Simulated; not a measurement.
## YbP (Fm-3m): vibrational entropy S against temperature, fitted and tested on a withheld row

System: YbP (Fm-3m), 1 Yb and 1 P in the cell. Cell as run: a = 3.964, b = 3.964, c = 3.964 Å, angles 60.0, 60.0, 60.0°, 2 atoms. From the study “YbP (Fm-3m): from the cell to its phonons”.

Method: DFT PBEsol+U, scalar-relativistic, plane waves, PAW. Settings shared by all rows: cutoff 420 eV, 16×16×16 k-mesh, 4×4×4 q-mesh, Methfessel-Paxton occupations, smearing width 0.2 eV, U eff Yb: 6.0 eV, Hubbard terms Yb f U_eff 6 eV. The program's warnings: eigensolver not converged and filled band counts differ across k points. The phonon runs are without spin polarisation, although the cell has an odd electron count. Spin-orbit coupling is left out, which can matter for the heavy elements here. A phonon run warned that its eigensolver left some bands unconverged in a pass. These are harmonic frequencies at zero temperature: anharmonic shifts, linewidths and thermal expansion are left out.

Harmonic thermodynamic functions per atom, from the density of states. Interpolated from a 4×4×4 q mesh.

Computed values, one withheld:

```csv
temperature (K),vibrational entropy S (J/mol-atom/K)
0,0.00
50,5.07
100,14.00
200,27.84
300,37.19
400,44.09
500,?
600,54.00
700,57.81
800,61.11
900,64.03
1000,66.64
```

**Question.** Fit the rows given and predict the vibrational entropy S at temperature = 500 K.

**Law.** At high temperature the harmonic entropy is S = 3R [ln(T/θ₀) + 1] + b/T², with kθ₀ the geometric mean of ħω, so S − 3R ln T is a straight line in 1/T² (3R = 24.943 J/(mol K), T in K). Only rows from 300 K up are used. In symbols, S − 3R ln T = c0 + c1 (10⁴/T²), with vibrational entropy S in J/mol-atom/K.

**Fit.** Least squares on 7 rows: the means are 0.0371096 for 10⁴/T² and -105.504 for S − 3R ln T; the sums about the means are Sxx = 0.00829651 and Sxy = 0.0474811. So c1 = Sxy/Sxx = 5.723 and c0 = -105.504 − c1 × 0.0371096 = -105.717.

```csv
temperature (K),10⁴/T²,S − 3R ln T,computed,fit,computed − fit
300,0.11111,-105.0817,37.19,37.191,-0.001
400,0.0625,-105.3575,44.09,44.088,0.002
600,0.027778,-105.5612,54.00,54.003,-0.003
700,0.020408,-105.5962,57.81,57.806,0.004
800,0.015625,-105.6269,61.11,61.109,0.001
900,0.012346,-105.6449,64.03,64.029,0.001
1000,0.01,-105.6629,66.64,66.643,-0.003
```

The intercept is 3R (1 − ln θ₀), so θ₀ = exp(1 − c0/3R) = 188 K, or 131 cm⁻¹.

**Prediction.** At temperature = 500 K, 10⁴/T² = 0.04, the fit gives S − 3R ln T = -105.4881, so the law predicts 49.525 J/mol-atom/K. The computed value is 49.53 J/mol-atom/K, within one unit of its last digit of the prediction. The row lies between fitted rows, so this is an interpolation.

Run time: 5.6 min on 8 threads of Intel Xeon 6975P-C (Granite Rapids), shared host (DFPT phonons, PBEsol+U, YbP, 2 atoms, k-mesh 16×16×16, cutoff 420 eV, q-mesh 4×4×4).

[Logs are printed without paths, hosts, clocks, repeated set-up lines and the standing remarks that a program may print on its own settings, such as how far it seeks lower states.]

[Hosts, paths, dates, database ids (printed as entryN), source tags and the programs' standing remarks are cut or masked in the printed files.]
